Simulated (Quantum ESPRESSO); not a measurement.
# Bands by layer and vacuum level of the (100) face of bcc Na (8-atom slab), part 3 of 9

Aim: the bands that angle-resolved photoemission would see on the (100) face of bcc Na (8-atom slab), and the vacuum level.

Quantum ESPRESSO 7.5; DFT, PBEsol, plane waves, ultrasoft GBRV pseudopotentials, scalar-relativistic.

So far, work function, upper face (eV): step 4 (planar potential and vacuum level) 2.63.

## 5. Projected DOS and spectra

projwfc.x splits the states by atom and shell, which the spectra need, since each shell has its own cross section.

Input file projwfc.in:

```
&projwfc
  prefix = 'pes'
  outdir = './tmp'
  filpdos = 'pes'
  ngauss = 0
  degauss = 0.01102
  DeltaE = 0.05
  Emin = -30.14
  Emax = 11.86
/
```

Started as:

```console
$ OMP_NUM_THREADS=1 mpirun -n 4 projwfc.x -in projwfc.in > projwfc.out
```

The log of the run:

```text
[banner, memory and clock lines left out]
Program PROJWFC v.7.5 starts

          URL

     ./tmp/pes.save/

     IMPORTANT: XC functional enforced from input :
     Exchange-correlation= PBESOL
                           (   1   4  10   8   0   0   0)
     Any further DFT definition will be discarded
     Please, verify this is what you really want

     Gaussian broadening (read from input): ngauss,degauss=   0    0.011020

     Calling projwave ....
     one sub-group per band group will be used

     linear algebra parallelized on   4 procs

  Problem Sizes
  natomwfc =           40
  nx       =           20
  nbnd     =           54
  nkstot   =           21
  npwx     =         3738
  nkb      =          104

     Atomic states used for projection
     (read from pseudopotential files):

     state #   1: atom   1 (Na ), wfc  1 (l=0 m= 1)
     state #   2: atom   1 (Na ), wfc  2 (l=1 m= 1)
     state #   3: atom   1 (Na ), wfc  2 (l=1 m= 2)
     state #   4: atom   1 (Na ), wfc  2 (l=1 m= 3)
     state #   5: atom   1 (Na ), wfc  3 (l=0 m= 1)
     state #   6: atom   2 (Na ), wfc  1 (l=0 m= 1)
     state #   7: atom   2 (Na ), wfc  2 (l=1 m= 1)
     state #   8: atom   2 (Na ), wfc  2 (l=1 m= 2)
     state #   9: atom   2 (Na ), wfc  2 (l=1 m= 3)
     state #  10: atom   2 (Na ), wfc  3 (l=0 m= 1)
     state #  11: atom   3 (Na ), wfc  1 (l=0 m= 1)
     state #  12: atom   3 (Na ), wfc  2 (l=1 m= 1)
     state #  13: atom   3 (Na ), wfc  2 (l=1 m= 2)
     state #  14: atom   3 (Na ), wfc  2 (l=1 m= 3)
     state #  15: atom   3 (Na ), wfc  3 (l=0 m= 1)
     state #  16: atom   4 (Na ), wfc  1 (l=0 m= 1)
[...]
state #  33: atom   7 (Na ), wfc  2 (l=1 m= 2)
     state #  34: atom   7 (Na ), wfc  2 (l=1 m= 3)
     state #  35: atom   7 (Na ), wfc  3 (l=0 m= 1)
     state #  36: atom   8 (Na ), wfc  1 (l=0 m= 1)
     state #  37: atom   8 (Na ), wfc  2 (l=1 m= 1)
     state #  38: atom   8 (Na ), wfc  2 (l=1 m= 2)
     state #  39: atom   8 (Na ), wfc  2 (l=1 m= 3)
     state #  40: atom   8 (Na ), wfc  3 (l=0 m= 1)

 k =   0.0000000000  0.0000000000  0.0000000000
==== e(   1) =   -53.32415 eV ====
     psi = 0.497*[#   1]+0.497*[#  36]+0.003*[#  10]+0.003*[#  35]
    |psi|^2 = 1.000
==== e(   2) =   -53.32415 eV ====
     psi = 0.497*[#   1]+0.497*[#  36]+0.003*[#  10]+0.003*[#  35]
    |psi|^2 = 1.000
==== e(   3) =   -52.94831 eV ====
     psi = 0.490*[#  11]+0.490*[#  26]+0.004*[#   6]+0.004*[#  31]+0.003*[#  10]
          +0.003*[#  35]+0.002*[#  20]+0.002*[#  25]
    |psi|^2 = 1.000
==== e(   4) =   -52.94831 eV ====
     psi = 0.489*[#  11]+0.489*[#  26]+0.004*[#   6]+0.004*[#  31]+0.003*[#  20]
          +0.003*[#  25]+0.003*[#  10]+0.003*[#  35]
    |psi|^2 = 1.000
==== e(   5) =   -52.94013 eV ====
     psi = 0.491*[#   6]+0.491*[#  31]+0.004*[#  11]+0.004*[#  26]+0.003*[#  15]
          +0.003*[#  30]+0.002*[#   5]+0.002*[#  40]
    |psi|^2 = 1.000
==== e(   6) =   -52.94013 eV ====
     psi = 0.491*[#   6]+0.491*[#  31]+0.004*[#  11]+0.004*[#  26]+0.003*[#  15]
          +0.003*[#  30]+0.002*[#   5]+0.002*[#  40]
    |psi|^2 = 1.000
==== e(   7) =   -52.93113 eV ====
     psi = 0.494*[#  16]+0.494*[#  21]+0.003*[#  20]+0.003*[#  25]+0.002*[#  15]
          +0.002*[#  30]
    |psi|^2 = 1.000
==== e(   8) =   -52.92976 eV ====
     psi = 0.494*[#  16]+0.494*[#  21]+0.003*[#  15]+0.003*[#  30]+0.002*[#  20]
          +0.002*[#  25]
    |psi|^2 = 1.000
==== e(   9) =   -25.41460 eV ====
     psi = 0.500*[#   2]+0.500*[#  37]
    |psi|^2 = 1.000
==== e(  10) =   -25.41460 eV ====
     psi = 0.500*[#   2]+0.500*[#  37]
    |psi|^2 = 1.000
==== e(  11) =   -25.39859 eV ====
     psi = 0.250*[#   3]+0.250*[#   4]+0.250*[#  38]+0.250*[#  39]
    |psi|^2 = 1.000
==== e(  12) =   -25.39859 eV ====
     psi = 0.250*[#   3]+0.250*[#   4]+0.250*[#  38]+0.250*[#  39]
    |psi|^2 = 1.000
==== e(  13) =   -25.39859 eV ====
     psi = 0.250*[#   3]+0.250*[#   4]+0.250*[#  38]+0.250*[#  39]
    |psi|^2 = 1.000
==== e(  14) =   -25.39859 eV ====
     psi = 0.250*[#   3]+0.250*[#   4]+0.250*[#  38]+0.250*[#  39]
    |psi|^2 = 1.000
==== e(  15) =   -25.03775 eV ====
     psi = 0.403*[#  12]+0.403*[#  27]+0.080*[#   7]+0.080*[#  32]+0.017*[#  17]
          +0.017*[#  22]
    |psi|^2 = 1.000
==== e(  16) =   -25.03746 eV ====
     psi = 0.399*[#  12]+0.399*[#  27]+0.082*[#   7]+0.082*[#  32]+0.019*[#  17]
          +0.019*[#  22]
    |psi|^2 = 1.000
[...]
psi = 0.188*[#  13]+0.188*[#  14]+0.188*[#  28]+0.188*[#  29]+0.042*[#   8]
          +0.042*[#   9]+0.042*[#  33]+0.042*[#  34]+0.020*[#  18]+0.020*[#  19]
          +0.020*[#  23]+0.020*[#  24]
[...]
psi = 0.188*[#  13]+0.188*[#  14]+0.188*[#  28]+0.188*[#  29]+0.042*[#   8]
          +0.042*[#   9]+0.042*[#  33]+0.042*[#  34]+0.020*[#  18]+0.020*[#  19]
          +0.020*[#  23]+0.020*[#  24]
[...]
psi = 0.195*[#  13]+0.195*[#  14]+0.195*[#  28]+0.195*[#  29]+0.048*[#   8]
          +0.048*[#   9]+0.048*[#  33]+0.048*[#  34]+0.007*[#  18]+0.007*[#  19]
          +0.007*[#  23]+0.007*[#  24]
[...]
psi = 0.195*[#  13]+0.195*[#  14]+0.195*[#  28]+0.195*[#  29]+0.048*[#   8]
          +0.048*[#   9]+0.048*[#  33]+0.048*[#  34]+0.007*[#  18]+0.007*[#  19]
          +0.007*[#  23]+0.007*[#  24]
[...]
psi = 0.355*[#   7]+0.355*[#  32]+0.103*[#  17]+0.103*[#  22]+0.041*[#  12]
          +0.041*[#  27]
[...]
psi = 0.411*[#   7]+0.411*[#  32]+0.064*[#  12]+0.064*[#  27]+0.024*[#  17]
          +0.024*[#  22]
[...]
psi = 0.179*[#   8]+0.179*[#   9]+0.179*[#  33]+0.179*[#  34]+0.056*[#  18]
          +0.056*[#  19]+0.056*[#  23]+0.056*[#  24]+0.016*[#  13]+0.016*[#  14]
          +0.016*[#  28]+0.016*[#  29]
[...]
psi = 0.179*[#   8]+0.179*[#   9]+0.179*[#  33]+0.179*[#  34]+0.056*[#  18]
          +0.056*[#  19]+0.056*[#  23]+0.056*[#  24]+0.016*[#  13]+0.016*[#  14]
          +0.016*[#  28]+0.016*[#  29]
[...]
+0.043*[#  14]+0.043*[#  28]+0.043*[#  29]+0.007*[#  18]+0.007*[#  19]
          +0.007*[#  23]+0.007*[#  24]
[...]
+0.043*[#  14]+0.043*[#  28]+0.043*[#  29]+0.007*[#  18]+0.007*[#  19]
          +0.007*[#  23]+0.007*[#  24]
[...]
+0.060*[#  27]
[...]
+0.046*[#  14]+0.046*[#  28]+0.046*[#  29]+0.029*[#   8]+0.029*[#   9]
          +0.029*[#  33]+0.029*[#  34]
[...]
+0.046*[#  14]+0.046*[#  28]+0.046*[#  29]+0.029*[#   8]+0.029*[#   9]
          +0.029*[#  33]+0.029*[#  34]
[...]
+0.002*[#  30]
[...]
+0.002*[#  40]
[...]
psi = 0.002*[#  15]+0.002*[#  30]
[...]
+0.002*[#  40]
[...]
psi = 0.002*[#  15]+0.002*[#  30]
[...]
k =   0.0000000000  0.2000000000  0.0000000000
[...]
psi = 0.498*[#   1]+0.498*[#  36]+0.002*[#  10]+0.002*[#  35]
[...]
psi = 0.498*[#   1]+0.498*[#  36]+0.002*[#  10]+0.002*[#  35]
[...]
psi = 0.500*[#   2]+0.500*[#  37]
[...]
psi = 0.500*[#   2]+0.500*[#  37]
[...]
psi = 0.250*[#   3]+0.250*[#   4]+0.250*[#  38]+0.250*[#  39]
[...]
psi = 0.250*[#   3]+0.250*[#   4]+0.250*[#  38]+0.250*[#  39]
[...]
+0.002*[#  13]+0.002*[#  14]+0.002*[#  28]+0.002*[#  29]
[...]
+0.002*[#  11]+0.002*[#  26]+0.001*[#   6]+0.001*[#  31]
[...]
+0.002*[#  11]+0.002*[#  26]+0.001*[#   1]+0.001*[#  36]
[...]
psi = 0.002*[#  10]+0.002*[#  35]
[...]
psi = 0.002*[#  15]+0.002*[#  30]
[...]
k =   0.0000000000  0.3000000000  0.0000000000
[...]
psi = 0.500*[#   2]+0.500*[#  37]
[...]
psi = 0.500*[#   2]+0.500*[#  37]
[...]
+0.011*[#  18]+0.011*[#  19]+0.011*[#  23]+0.011*[#  24]
[...]
+0.042*[#  17]+0.042*[#  22]+0.011*[#  12]+0.011*[#  27]
[...]
+0.033*[#   8]+0.033*[#   9]+0.033*[#  33]+0.033*[#  34]
[...]
+0.002*[#   8]+0.002*[#   9]+0.002*[#  33]+0.002*[#  34]
[...]
psi = 0.002*[#  10]+0.002*[#  35]
[...]
k =   0.0000000000  0.4000000000  0.0000000000
[...]
psi = 0.500*[#   1]+0.500*[#  36]
[...]
psi = 0.500*[#   1]+0.500*[#  36]
[...]
psi = 0.498*[#  11]+0.498*[#  26]
[...]
+0.051*[#  23]+0.051*[#  24]+0.024*[#  12]+0.024*[#  27]
[...]
+0.021*[#  13]+0.021*[#  14]+0.021*[#  28]+0.021*[#  29]
[...]
k =   0.0000000000 -0.5000000000  0.0000000000
[...]
k =   0.1000000000  0.1000000000  0.0000000000
[...]
+0.007*[#  23]+0.007*[#  24]
[...]
+0.033*[#  33]+0.033*[#  34]
[...]
+0.001*[#  33]+0.001*[#  34]
[...]
+0.001*[#  11]+0.001*[#  26]
[...]
+0.001*[#  11]+0.001*[#  26]
[...]
k =   0.1000000000  0.2000000000  0.0000000000
[...]
+0.013*[#  17]+0.013*[#  22]+0.005*[#  12]+0.005*[#  27]
[...]
+0.007*[#  23]+0.007*[#  24]+0.006*[#  17]+0.006*[#  22]
[...]
+0.002*[#  11]+0.002*[#  26]+0.001*[#   6]+0.001*[#  31]
[...]
+0.001*[#  11]+0.001*[#  26]+0.001*[#   1]+0.001*[#  36]
[...]
k =   0.1000000000  0.3000000000  0.0000000000
[...]
+0.009*[#  18]+0.009*[#  19]+0.009*[#  23]+0.009*[#  24]
[...]
+0.019*[#  23]+0.019*[#  24]+0.004*[#  17]+0.004*[#  22]
[...]
+0.001*[#  11]+0.001*[#  26]
[...]
k =   0.1000000000  0.4000000000  0.0000000000
[...]
[... cut ...]
023*[#  20]+0.023*[#  25]+0.001*[#   6]+0.001*[#  31]
          +0.001*[#  11]+0.001*[#  26]
[...]
+0.001*[#  11]+0.001*[#  26]
[...]
k =   0.2000000000  0.3000000000  0.0000000000
[...]
psi = 0.250*[#   3]+0.250*[#   4]+0.250*[#  38]+0.250*[#  39]
[...]
+0.061*[#  25]
[...]
+0.047*[#  40]
[...]
+0.010*[#  25]
[...]
+0.006*[#  25]
[...]
+0.017*[#  40]
[...]
+0.002*[#  40]
[...]
psi = 0.006*[#  10]+0.006*[#  35]+0.002*[#   5]+0.002*[#  40]
[...]
psi = 0.002*[#  15]+0.002*[#  30]+0.002*[#  10]+0.002*[#  35]
[...]
k =   0.2000000000  0.4000000000  0.0000000000
[...]
psi = 0.499*[#   1]+0.499*[#  36]
[...]
psi = 0.498*[#  11]+0.498*[#  26]
[...]
psi = 0.499*[#  11]+0.499*[#  26]
[...]
psi = 0.499*[#   6]+0.499*[#  31]
[...]
psi = 0.499*[#   6]+0.499*[#  31]
[...]
psi = 0.499*[#  16]+0.499*[#  21]
[...]
psi = 0.499*[#  16]+0.499*[#  21]+0.001*[#  20]+0.001*[#  25]
[...]
psi = 0.500*[#   2]+0.500*[#  37]
[...]
psi = 0.500*[#   2]+0.500*[#  37]
[...]
psi = 0.250*[#   3]+0.250*[#   4]+0.250*[#  38]+0.250*[#  39]
[...]
psi = 0.250*[#   3]+0.250*[#   4]+0.250*[#  38]+0.250*[#  39]
[...]
psi = 0.250*[#   3]+0.250*[#   4]+0.250*[#  38]+0.250*[#  39]
[...]
psi = 0.250*[#   3]+0.250*[#   4]+0.250*[#  38]+0.250*[#  39]
[...]
+0.006*[#  19]+0.006*[#  23]+0.006*[#  24]
[...]
+0.007*[#  24]+0.006*[#  12]+0.006*[#  27]
[...]
+0.007*[#  29]+0.004*[#  17]+0.004*[#  22]
[...]
+0.009*[#  18]+0.009*[#  19]+0.009*[#  23]+0.009*[#  24]
    |psi|^2 = 1.000
==== e(  19) =   -25.03525 eV ====
     psi = 0.178*[#  13]+0.178*[#  14]+0.178*[#  28]+0.178*[#  29]+0.029*[#  18]
[...]
+0.013*[#  22]+0.010*[#   7]+0.010*[#  32]
    |psi|^2 = 1.000
==== e(  20) =   -25.03423 eV ====
     psi = 0.185*[#  13]+0.185*[#  14]+0.185*[#  28]+0.185*[#  29]+0.050*[#  12]
[...]
+0.011*[#  32]
    |psi|^2 = 1.000
==== e(  21) =   -25.02455 eV ====
     psi = 0.170*[#   7]+0.170*[#  32]+0.142*[#   8]+0.142*[#   9]+0.142*[#  33]
[...]
+0.004*[#  29]+0.004*[#  12]+0.004*[#  27]
    |psi|^2 = 1.000
==== e(  22) =   -25.02446 eV ====
     psi = 0.221*[#   7]+0.221*[#  32]+0.129*[#   8]+0.129*[#   9]+0.129*[#  33]
[...]
+0.004*[#  23]+0.004*[#  24]+0.003*[#  13]+0.003*[#  14]+0.003*[#  28]
          +0.003*[#  29]+0.003*[#  17]+0.003*[#  22]
    |psi|^2 = 1.000
==== e(  23) =   -25.02250 eV ====
     psi = 0.184*[#   7]+0.184*[#  32]+0.105*[#  17]+0.105*[#  22]+0.052*[#  18]
          +0.052*[#  19]+0.052*[#  23]+0.052*[#  24]+0.028*[#   8]+0.028*[#   9]
          +0.028*[#  33]+0.028*[#  34]+0.025*[#  13]+0.025*[#  14]+0.025*[#  28]
          +0.025*[#  29]
    |psi|^2 = 1.000
==== e(  24) =   -25.02222 eV ====
     psi = 0.148*[#   8]+0.148*[#   9]+0.148*[#  33]+0.148*[#  34]+0.051*[#   7]
          +0.051*[#  32]+0.044*[#  18]+0.044*[#  19]+0.044*[#  23]+0.044*[#  24]
          +0.021*[#  13]+0.021*[#  14]+0.021*[#  28]+0.021*[#  29]+0.020*[#  12]
          +0.020*[#  27]+0.002*[#  17]+0.002*[#  22]
    |psi|^2 = 1.000
==== e(  25) =   -25.02175 eV ====
     psi = 0.177*[#   8]+0.177*[#   9]+0.177*[#  33]+0.177*[#  34]+0.040*[#  13]
          +0.040*[#  14]+0.040*[#  28]+0.040*[#  29]+0.031*[#  12]+0.031*[#  27]
          +0.015*[#   7]+0.015*[#  32]+0.007*[#  17]+0.007*[#  22]+0.006*[#  18]
          +0.006*[#  19]+0.006*[#  23]+0.006*[#  24]
    |psi|^2 = 1.000
==== e(  26) =   -25.02158 eV ====
     psi = 0.110*[#   7]+0.110*[#  32]+0.096*[#   8]+0.096*[#   9]+0.096*[#  33]
          +0.096*[#  34]+0.058*[#  13]+0.058*[#  14]+0.058*[#  28]+0.058*[#  29]
          +0.026*[#  18]+0.026*[#  19]+0.02
```

The job ended after 1.4 s (4 MPI ranks of Arm Neoverse V2, shared host; 5.5 s of CPU time).

Numbers from this step:

```
zero of energy                                 : Fermi level
share of occupied states in no projected shell : 0.0054 of the occupied states in the window
DOS at the Fermi level                         : 4.456 states/eV/cell
```

The DOS has structure finer than the step of the table below, so its rows give means over 1 eV, whole bins alone (the curve runs from -27.3 to 3.53 eV). Peaks (eV: height): total -24.9: 130; Na 3s -1.4: 3.19, -0.7: 4.10, -0.1: 4.05, 0.5: 3.88; Na 3p* 2.4: 6.34, 3.1: 7.12; Na 2p -24.9: 131.

* holds the states left over by the projection beside any projected weight of its own. The DOS by E, zero at the Fermi level; means over each step; values in states/eV/cell:

```csv
E (eV),total,Na 3s,Na 3p*,Na 2p
-26,0.315,9.3e-5,0,0.315
-25,47.6,0.0195,0,47.6
-24,0.0428,1.6e-5,0,0.0428
-23,0,0,0,0
-22,0,0,0,0
-21,0,0,0,0
-20,0,0,0,0
-19,0,0,0,0
-18,0,0,0,0
-17,0,0,0,0
-16,0,0,0,0
-15,0,0,0,0
-14,0,0,0,0
-13,0,0,0,0
-12,0,0,0,0
-11,0,0,0,0
-10,0,0,0,0
-9,0,0,0,0
-8,0,0,0,0
-7,0,0,0,0
-6,0,0,0,0
-5,0,0,0,0
-4,0,0,0,0
-3,0.613,0.612,0.00180,0
-2,2.15,2.13,0.0221,0
-1,3.30,3.19,0.109,0
0,4.15,3.55,0.603,0
1,5.23,2.71,2.52,0
2,6.08,1.61,4.46,0
3,6.89,0.783,6.10,0
```

Simulated valence spectra by photon energy, shown to 13 eV, since a deeper line would dwarf them at some energies; the 100 % can be that line's tail at the edge; this run's widths, added to any smearing of the DOS itself: Gaussian 0.3 eV, Lorentzian 0.2 eV plus 0.08 an eV of depth. The intensity by binding energy, zero at the Fermi level; values in % of the maximum within 13 eV:

```csv
binding energy (eV),21.2 eV,150 eV,900 eV,1486.7 eV,5414.7 eV
-1.0,3.05,21.6,7.09,5.32,3.58
-0.5,7.73,26.0,11.7,9.91,8.18
0.0,61.2,69.4,61.9,60.9,59.8
0.5,98.1,98.9,97.4,97.0,96.5
1.0,86.0,88.3,88.5,88.8,89.3
1.5,73.1,78.0,77.4,77.6,78.3
2.0,54.0,63.3,60.2,60.3,61.0
2.5,34.2,48.9,41.8,41.5,41.9
3.0,14.4,36.2,21.7,20.3,19.5
3.5,4.35,31.0,10.7,8.37,6.14
4.0,2.09,30.8,8.54,5.85,3.24
4.5,1.31,31.7,8.02,5.13,2.32
5.0,0.913,33.0,7.94,4.88,1.89
5.5,0.679,34.5,8.06,4.83,1.66
6.0,0.528,36.2,8.29,4.88,1.54
6.5,0.423,38.0,8.61,5.01,1.47
7.0,0.347,40.1,8.99,5.18,1.44
7.5,0.290,42.3,9.43,5.40,1.44
8.0,0.246,44.8,9.93,5.66,1.45
8.5,0.212,47.5,10.5,5.95,1.49
9.0,0.184,50.4,11.1,6.28,1.54
9.5,0.162,53.6,11.8,6.66,1.60
10.0,0.143,57.2,12.6,7.07,1.67
10.5,0.128,61.1,13.4,7.54,1.76
11.0,0.115,65.5,14.4,8.06,1.87
11.5,-,70.3,15.4,8.64,1.98
12.0,-,75.7,16.6,9.30,2.12
12.5,-,81.8,17.9,10.0,2.27
```

Maxima picked by a test of local sharpness, so broad peaks and shoulders can be missing; peaks within 0.45 eV of a curve's cut are left out. Valence peaks, by row:

```csv
photon energy (eV),binding energy (eV),height (% of the maximum within 13 eV),main shell,its share (%)
21.2,0.646,100,Na 3s,98.97
150,25.15,10311,Na 2p,100
150,0.646,100,Na 3s,76.67
900,25.05,2217,Na 2p,99.99
900,0.696,100,Na 3s,94.95
1487,25,1237,Na 2p,99.99
1487,0.696,100,Na 3s,97.18
5415,25,271.3,Na 2p,99.93
5415,0.696,100,Na 3s,99.38
```

Sums over each group's atoms; left-over states aren't shared out by site. Site centres, by row:

```csv
group,element,shell,occupied states,centre of occupied part (eV),centre up to the window's top (eV)
layer 1,Na,3s,0.9568,-1.05,0.07188
layer 1,Na,2p,5.997,-25.26,-25.26
layer 2,Na,3s,0.9535,-1.406,-0.1259
layer 2,Na,2p,5.991,-24.88,-24.88
layer 3,Na,3s,0.9764,-1.33,-0.1279
layer 3,Na,2p,5.994,-24.89,-24.89
middle,Na,3s,1.93,-1.324,-0.1143
middle,Na,2p,12,-24.87,-24.87
other layers,Na,3s,2.887,-1.262,-0.05844
other layers,Na,2p,17.98,-25.01,-25.01
```

The broadened DOS, unweighted empty DOS by E, zero at the Fermi level; read off at these points:

```csv
E (eV),"broadened DOS, unweighted empty DOS (states/eV/cell)"
-0.97,2.1e-5
-0.77,9.6e-4
-0.57,0.0200
-0.37,0.196
-0.27,0.467
-0.07,1.61
0.03,2.39
0.13,3.16
0.33,4.28
0.53,4.77
0.73,4.87
0.93,5.00
1.03,5.15
1.23,5.48
1.43,5.53
1.63,5.37
1.83,5.49
2.03,6.10
2.23,6.72
2.33,6.84
2.53,6.76
2.73,6.69
2.93,6.91
```

Recipe: projected DOS times atomic cross section and asymmetry factor (linear light, 0° from the polarisation), occupied states only, Fermi edge at 300 K, a Lorentzian width of 0.2 eV growing by 0.08 eV per eV of binding energy, and a resolution of 0.3 eV. Each atom is damped by exp[−depth/(λ cos θ)], θ = 75° from the normal, λ from the universal curve. Curves are cut 10 eV under the photon energy, above any shell that the free atom's threshold puts out of reach, or at the lower edge of the window: 11.2 eV at 21.2 eV, 27.3 eV at 150 eV, 27.3 eV at 900 eV, 27.3 eV at 1486.7 eV and 27.3 eV at 5414.7 eV. A star in tables and legends marks shells that hold the states left over by the projection (0.5 % of the filled ones), a stand-in for orbitals that the files don't project on. Matrix elements of the solid and inelastic losses aren't modelled, nor non-dipole terms, which matter above 3 keV.

Share of each shell in the spectrum's area (%), by photon energy:

```csv
shell,21.2 eV,150 eV,900 eV,1486.7 eV,5414.7 eV
Na 3s,99.1,0.5,2.9,5.3,21.0
Na 2p,0.0,99.5,97.1,94.7,79.0
```

Cross sections used, in Mb an electron:

```csv
shell,21.2 eV,150 eV,900 eV,1486.7 eV,5414.7 eV
Na 3s,0.098,0.0082,2.8e-4,8.5e-5,2.8e-6
Na 2p,-,0.35,0.0023,4.4e-4,4.1e-6
```

At the Fermi level the DOS is 4.46 states/eV a cell, and on the broadened curves Na 3s holds 88 % of the total there.

(Continued in part 4 of 9.)

[Logs are printed without paths, hosts, clocks, repeated set-up lines and the standing remarks that a program may print on its own settings, such as how far it seeks lower states.]

[Hosts, paths, dates, database ids (printed as entryN), source tags and the programs' standing remarks are cut or masked in the printed files.]

[Maps of the electrostatic potential energy from the unnamed code leave out the sawtooth potential of an applied field or a dipole correction, so their vacuum need not be flat; work functions include it.]
